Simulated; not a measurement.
**Charge state −1 of Li_i (6-fold void) in BaLiF3 (Pm-3m)**

Wanted: the geometry of Li_i (6-fold void) at charge −1 in BaLiF3 (Pm-3m), and the states that it brings. We take a cell of 80 host atoms with 1 Li put in.

Program: an electronic-structure code. Level of theory: plane-wave PAW DFT, PBEsol; relaxation and single points of a defect supercell at fixed charge in a uniform background. Results are calculated unless marked as measured.

Most raw output is cut from this account.

**1. The starting structure**

The cell holds 81 atoms: 16 Ba, 17 Li and 48 F. Cell: a = 11.197 Å, b = 11.197 Å, c = 11.197 Å, α = 60.0°, β = 60.0°, γ = 60.0°. It derives from BaLiF3 (space group Pm-3m). Nearest the centre at fractional (0.625, 0.375, 0.625): Li81 at 0.00 Å, F55 at 1.98 Å, F76 at 1.98 Å, F58 at 1.98 Å, Ba71 at 1.98 Å, F77 at 1.98 Å, Ba52 at 1.98 Å, Li14 at 2.80 Å. The cell carries charge −1.

Coordinates:

The host's dielectric constants go in as inputs: 2.69 for the electrons alone, 15.66 with the ions, from a response run on this crystal (DFPT, PBEsol) at that run's own cell.

The cell's shortest repeat is 11.2 Å.

The run is spin-polarised, with the moment locked to 2 μB.

**2. Relaxation, PBEsol**

Random displacements of about 0.05 Å break the site symmetry at the start, so that the relaxation can reach a distorted minimum if there is one. Forces are taken at one point at (¼, ¼, ¼). The cell holds 1 electron more than the neutral one, with a uniform background that keeps it neutral on the whole. The moment is locked at 2 μB to get this spin state; other moments, where tried, are runs of their own.

qm1_M2.relax/input.yaml

```yaml
crystal:
  lattice:
    - [0.0, 3.95861044, 3.95861044]
    - [3.95861044, 0.0, 3.95861044]
    - [3.95861044, 3.95861044, 0.0]
  atoms:
    - { symbol: Ba, position: [0.0, 0.0, 0.0] }
    - { symbol: Ba, position: [0.5, 0.5, 0.5] }
    - { symbol: Li, position: [0.25, 0.25, 0.25] }
    - { symbol: Li, position: [0.75, 0.75, 0.75] }
    - { symbol: F, position: [0.0, 0.5, 0.5] }
    - { symbol: F, position: [0.5, 0.0, 0.0] }
    - { symbol: F, position: [0.0, 0.0, 0.5] }
    - { symbol: F, position: [0.5, 0.5, 0.0] }
    - { symbol: F, position: [0.0, 0.5, 0.0] }
    - { symbol: F, position: [0.5, 0.0, 0.5] }
  supercell: [2, 2, 2]
  defects: [{ interstitial: { symbol: Li, position: [0.625, 0.375, 0.625] } }]
total_charge: -1
basis:
  ecutwfc: 420
  xc_grid: 2
hamiltonian:
  xc: pbesol
kpoints:
  mp_grid: { grid: [1, 1, 1], shift: [0.25, 0.25, 0.25] }
magnetization:
  spin_polarized: true
  initial_magnetization: 2
  spin_locking: { lock_magnetization: hard }
scf:
  occupations: { method: fixed }
  max_iter: 100
output:
  forces: true
  charged_corrections: { epsilon: 2.69, static_epsilon: 15.66 }
relax:
  f_tol: 0.02
  max_steps: 80
  random_displacement: { amplitude: 0.05, seed: 6850 }
checkpoint:
  write: "../qm1_M2.relax.run"
  compress: false
  write_wavefunctions: true
  write_every: 100000
```

The run is started by

```
$ dft run input.yaml --threads 4 --pin off --max-ram 7536MiB --backend cpu --events-out ev --progress --plain --runs-dir out
```

Elapsed: 92 s, on 4 threads of Intel Xeon 6975P-C (Granite Rapids), shared host; peak memory 3.9 GiB; 5.9 min of CPU time.

Step by step:

| step | energy less that of the first step (eV) | largest force component (eV/Å) |
| --- | --- | --- |
| 1 | 0.0000 | 6.9400 |
| 2 | -2.1539 | 2.8595 |
| 3 | -2.9811 | 0.3932 |
| 4 | -3.2470 | 0.0895 |
| 5 | -3.2527 | 0.0248 |
| 6 | -3.2532 | 0.0155 |

The atoms that moved most (Å, from the sites as typed, ahead of the random displacement, the mean shift of all atoms taken out):

| atom | dx | dy | dz | length |
| --- | --- | --- | --- | --- |
| Ba71 | -0.005 | -0.508 | -0.004 | 0.508 |
| Ba52 | 0.008 | 0.507 | 0.006 | 0.507 |
| Ba22 | -0.005 | -0.135 | -0.005 | 0.135 |
| Ba1 | 0.004 | 0.135 | 0.005 | 0.135 |
| F48 | 0.041 | 0.125 | 0.002 | 0.132 |
| F65 | -0.002 | -0.127 | 0.033 | 0.131 |
| F38 | 0.034 | -0.126 | -0.003 | 0.131 |
| F15 | 0.001 | 0.124 | 0.041 | 0.131 |

The largest force component ends at 0.0155 eV/Å, within the tolerance of 0.02 eV/Å. The energy fell by 3.25 eV, counted from the randomly displaced start.

Neighbours of Li81 at the end:

| atom | distance (Å) |
| --- | --- |
| F55 | 1.859 |
| F58 | 1.859 |
| F77 | 1.859 |
| F76 | 1.860 |
| Ba52 | 2.487 |
| Ba71 | 2.487 |
| Li53 | 2.773 |
| Li44 | 2.775 |
| Li14 | 2.775 |
| Li73 | 2.776 |

**3. Single point**

Defect states can disperse in a cell of this size, so the energy is taken again at a 2×2×2 shifted mesh, on the relaxed structure. This run also reports how far each state near the gap is spread, and the spin density at the nuclei.

The sampling is now a 2×2×2 shifted mesh.

qm1_M2.point/input.yaml

```yaml
crystal:
  checkpoint: "../qm1_M2.relax.run"
  host: checkpoint
total_charge: -1
basis:
  ecutwfc: 420
  xc_grid: 2
hamiltonian:
  xc: pbesol
kpoints:
  mp_grid: { grid: [2, 2, 2], shift: [0.5, 0.5, 0.5] }
magnetization:
  spin_polarized: true
  initial_magnetization: 2
  spin_locking: { lock_magnetization: hard }
scf:
  occupations: { method: fermi_dirac, width: 0.01 }
  max_iter: 100
output:
  forces: true
  eigenvalues: true
  charged_corrections:
    epsilon: 2.69
    static_epsilon: 15.66
    defect_position: [0.625, 0.375, 0.625]
  eigenstates: { localisation: true }
  populations: true
  efg: {}
checkpoint:
  read: "../qm1_M2.relax.run"
  write: "../qm1_M2.point.run"
  compress: false
  write_wavefunctions: false
  write_every: 100000
```

It took 2.5 min on 4 threads; peak memory 6.7 GiB; 9.8 min of CPU time.

Under PBEsol at a 2×2×2 shifted mesh the largest force component on this structure is 0.11 eV/Å, so it isn't at rest in these settings.

States next to the filling edge at the first k-point, on the run's own zero (eigenstates.tsv). The participation number counts the atoms that a state is spread over, of 81; bands count from 0.

| spin | band | energy (eV) | occupation | participation | largest share on | share |
| --- | --- | --- | --- | --- | --- | --- |
| down | 267 | 4.920 | 1.00 | 41.3 | F10 | 0.06 |
| down | 268 | 4.923 | 1.00 | 38.1 | F10 | 0.06 |
| down | 269 | 4.936 | 1.00 | 41.7 | F60 | 0.04 |
| down | 270 | 4.946 | 1.00 | 38.8 | F30 | 0.05 |
| down | 271 | 5.028 | 1.00 | 44.9 | F10 | 0.04 |
| down | 272 | 5.040 | 1.00 | 38.6 | F56 | 0.04 |
| down | 273 | 11.993 | 0.00 | 42.5 | Ba1 | 0.05 |
| down | 274 | 12.090 | 0.00 | 44.4 | Ba72 | 0.04 |
| down | 275 | 12.848 | 0.00 | 18.2 | Ba71 | 0.12 |
| down | 276 | 13.232 | 0.00 | 41.5 | Ba21 | 0.05 |
| down | 277 | 13.260 | 0.00 | 33.2 | Ba72 | 0.09 |
| up | 269 | 4.934 | 1.00 | 41.6 | F60 | 0.04 |
| up | 270 | 4.944 | 1.00 | 38.7 | F30 | 0.05 |
| up | 271 | 5.026 | 1.00 | 44.8 | F10 | 0.04 |
| up | 272 | 5.038 | 1.00 | 38.7 | F56 | 0.04 |
| up | 273 | 11.729 | 1.00 | 36.6 | Ba22 | 0.07 |
| up | 274 | 11.904 | 1.00 | 44.5 | Ba72 | 0.04 |
| up | 275 | 12.508 | 0.00 | 17.3 | Ba71 | 0.12 |
| up | 276 | 12.987 | 0.00 | 27.4 | Ba52 | 0.08 |
| up | 277 | 13.081 | 0.00 | 40.4 | Ba21 | 0.05 |
| up | 278 | 13.155 | 0.00 | 38.2 | Ba21 | 0.06 |
| up | 279 | 13.186 | 0.00 | 38.8 | Ba31 | 0.06 |

Under PBEsol at the first k-point of a 2×2×2 shifted mesh, the highest filled state is spin up, spread over 45 of 81 atoms, and the lowest empty one, 0.09 eV above it, is spin down, spread over 43 of 81 atoms.

Löwdin populations of the atoms near the centre, and their excess over far atoms of the same element, which can also hold differences between inequivalent host sites (the log counts sites from 0):

| atom | distance from the centre (Å) | electrons | excess |
| --- | --- | --- | --- |
| Li81 | 0.01 | 2.308 | 0.001 |
| F76 | 1.86 | 7.741 | -0.005 |
| F77 | 1.86 | 7.741 | -0.005 |
| F58 | 1.86 | 7.741 | -0.005 |
| F55 | 1.86 | 7.741 | -0.005 |
| Ba52 | 2.49 | 8.107 | -0.045 |
| Ba71 | 2.49 | 8.107 | -0.045 |
| Li73 | 2.77 | 2.295 | -0.011 |

The largest moments in the atoms' spheres: Ba22 0.06, Ba1 0.06, Ba71 0.04, Ba52 0.04, Ba21 0.03, Ba72 0.03 μB.

Isotropic hyperfine couplings from the contact spin densities (Fermi contact term with core polarisation, no dipolar part), the largest:

| atom | isotope | distance from the centre (Å) | contact spin density (e/Å³) | A (MHz) |
| --- | --- | --- | --- | --- |
| F28 | 19F | 5.90 | 0.125 | 38.9 |
| F25 | 19F | 5.89 | 0.124 | 38.7 |
| F6 | 19F | 5.90 | 0.124 | 38.6 |
| F7 | 19F | 5.90 | 0.123 | 38.3 |
| F67 | 19F | 4.56 | 0.119 | 37.0 |
| F36 | 19F | 4.56 | 0.119 | 37.0 |
| F48 | 19F | 4.56 | 0.118 | 36.9 |
| F15 | 19F | 4.55 | 0.118 | 36.8 |
| F69 | 19F | 6.53 | 0.105 | 32.8 |
| F39 | 19F | 6.53 | 0.105 | 32.6 |

**4. A twin run**

The first relaxation is repeated from another random start, with a change in its input.

qm1_M2.try0/input.yaml

```yaml
crystal:
  lattice:
    - [0.0, 3.95861044, 3.95861044]
    - [3.95861044, 0.0, 3.95861044]
    - [3.95861044, 3.95861044, 0.0]
  atoms:
    - { symbol: Ba, position: [0.0, 0.0, 0.0] }
    - { symbol: Ba, position: [0.5, 0.5, 0.5] }
    - { symbol: Li, position: [0.25, 0.25, 0.25] }
    - { symbol: Li, position: [0.75, 0.75, 0.75] }
    - { symbol: F, position: [0.0, 0.5, 0.5] }
    - { symbol: F, position: [0.5, 0.0, 0.0] }
    - { symbol: F, position: [0.0, 0.0, 0.5] }
    - { symbol: F, position: [0.5, 0.5, 0.0] }
    - { symbol: F, position: [0.0, 0.5, 0.0] }
    - { symbol: F, position: [0.5, 0.0, 0.5] }
  supercell: [2, 2, 2]
  defects: [{ interstitial: { symbol: Li, position: [0.625, 0.375, 0.625] } }]
total_charge: -1
basis:
  ecutwfc: 420
  xc_grid: 2
hamiltonian:
  xc: pbesol
kpoints:
  mp_grid: { grid: [1, 1, 1], shift: [0.25, 0.25, 0.25] }
magnetization:
  spin_polarized: true
  initial_magnetization: 4
  spin_locking: { lock_magnetization: hard }
scf:
  occupations: { method: fixed }
  max_iter: 100
output:
  forces: true
  charged_corrections:
    epsilon: 2.69
    static_epsilon: 15.66
    defect_position: [0.625, 0.375, 0.625]
relax:
  f_tol: 0.02
  max_steps: 40
  random_displacement: { amplitude: 0.05, seed: 6947 }
```

Elapsed: 3.6 min, on 4 threads; peak memory 3.7 GiB.

The change under test: higher spin. Keys that steer the run, such as step limits, occupations and the start, can differ too, as the input shows.

Relaxation path:

| step | energy less that of the first step (eV) | largest force component (eV/Å) |
| --- | --- | --- |
| 1 | 0.0000 | 7.3171 |
| 2 | -2.4379 | 3.9117 |
| 3 | -3.5920 | 0.9611 |
| 4 | -4.0640 | 0.2440 |
| 5 | -4.1230 | 0.0563 |
| 6 | -4.1183 | 0.0826 |
| 7 | -4.1290 | 0.0378 |
| 8 | -4.1296 | 0.0061 |

Relaxation step 6 was tried and not accepted.

The atoms that moved most (Å, from the sites as typed, ahead of the random displacement, the mean shift of all atoms taken out):

| atom | dx | dy | dz | length |
| --- | --- | --- | --- | --- |
| Ba71 | -0.005 | -0.559 | -0.004 | 0.559 |
| Ba52 | 0.004 | 0.546 | 0.004 | 0.546 |
| F67 | -0.113 | -0.118 | 0.004 | 0.164 |
| F36 | 0.004 | -0.118 | -0.113 | 0.163 |
| F38 | 0.094 | -0.129 | -0.007 | 0.160 |
| F65 | -0.007 | -0.129 | 0.094 | 0.160 |
| F48 | 0.108 | 0.118 | -0.003 | 0.160 |
| F15 | -0.003 | 0.118 | 0.107 | 0.159 |

With the change (higher spin) the relaxation ends 7.404 eV above the first.

From the caveats of place-levels on the PBEsol run of this state at a 2×2×2 shifted mesh, each cut to its opening words:

- charge −1 (2 μB): it parts from the run at its places by a charge that spreads by about 4.4 Å along one vector (1.6 Å or more is wide), by its potential at epsilon 2.69, taken [...]
- charge −1 (2 μB): its alignment with the host at atomic sites is doubtful: the mean over the far sites moves by -0.0924 eV from their farther parts to their nearer, more than [...]
- charge −1 (2 μB): the host's ions (past the first shell or, of a walk that freed a part, those that it held) aren't shown at rest: they stand up to 0.135 Å off their sites, 0.22 [...]
- charge −1 (2 μB): its displacements don't fall off away from the defect: farther atoms stand 0.059 Å off the host's places
- charge −1 (2 μB): its moments are held at its close (magnetization.spin_locking), by a field of 0.205 eV a Bohr magneton, and its energy and levels are of the state that this [...]

The relaxation ends 51 meV an atom lower than the displaced start, with a largest force component of 0.0061 eV/Å.

**5. Results**

```yaml
charge: −1
total_moment: 2.00 μB, locked in the input
energy_over_the_lowest_state_of_this_charge_uncorrected: 0.22 eV
energy_gained_in_the_first_finished_relaxation_of_this_state_as_set_up: 3.25 eV, from the start as set up
largest_displacement_from_the_places_given_at_the_start: 0.51 Å
neighbours_of_li81: F 1.86, F 1.86, F 1.86, F 1.86, Ba 2.49, Ba 2.49 Å
highest_filled_state_at_the_first_k_point: spin up, spread over 45 of 81 atoms
lowest_empty_state_at_the_first_k_point: 0.09 eV above it, spin down, spread over 43 of 81 atoms
```

At charge −1 the cell relaxes by 3.25 eV from its start (a figure that depends in part on that start) in its first finished relaxation; after the last one (PBEsol) atoms stand up to 0.51 Å from the places given at the start; at the first k-point the highest filled state is spread over 45 of 81 atoms and the lowest empty one lies 0.09 eV above it. place-levels (PBEsol) holds charge −1 at 0 μB (lowest) and 2 μB (0.21 eV over the lowest), and puts (0/−1) at 6.62 eV (with band filling) (no change of the lowest state) above the valence top, with a gap of 6.62 eV. Another run of this charge, with another spin or start, lies 0.22 eV lower under PBEsol at a 2×2×2 shifted mesh, so this is not the ground state. The energy fell by 3.253 eV from the randomly displaced start; against the sites as typed, Ba71 ends farthest off, by 0.51 Å, once the mean shift is taken out. Under PBEsol the spin or a carrier reads as spread out; as far as it is, those hyperfine couplings shrink as the cell grows and aren't those of a centre alone. With the change (higher spin) the relaxation ends 7.404 eV above the first. Keep in mind: PBEsol makes the gap too small and tends to spread out bound carriers; spin–orbit coupling, which can matter with heavy atoms, is left out; force components of up to 0.11 eV/Å remain in a run at the final settings.

[Logs are printed without paths, hosts, clocks, repeated set-up lines and the standing remarks that a program may print on its own settings, such as how far it seeks lower states.]

[Hosts, paths, dates, database ids (printed as entryN), source tags and the programs' standing remarks are cut or masked in the printed files.]

[A defect's name tells the site on which it was built; relaxed atoms can leave that site.]

[For some hosts the program warned that the k-mesh of the response run may be too coarse for force constants and the static dielectric constant; such warnings are not shown here.]
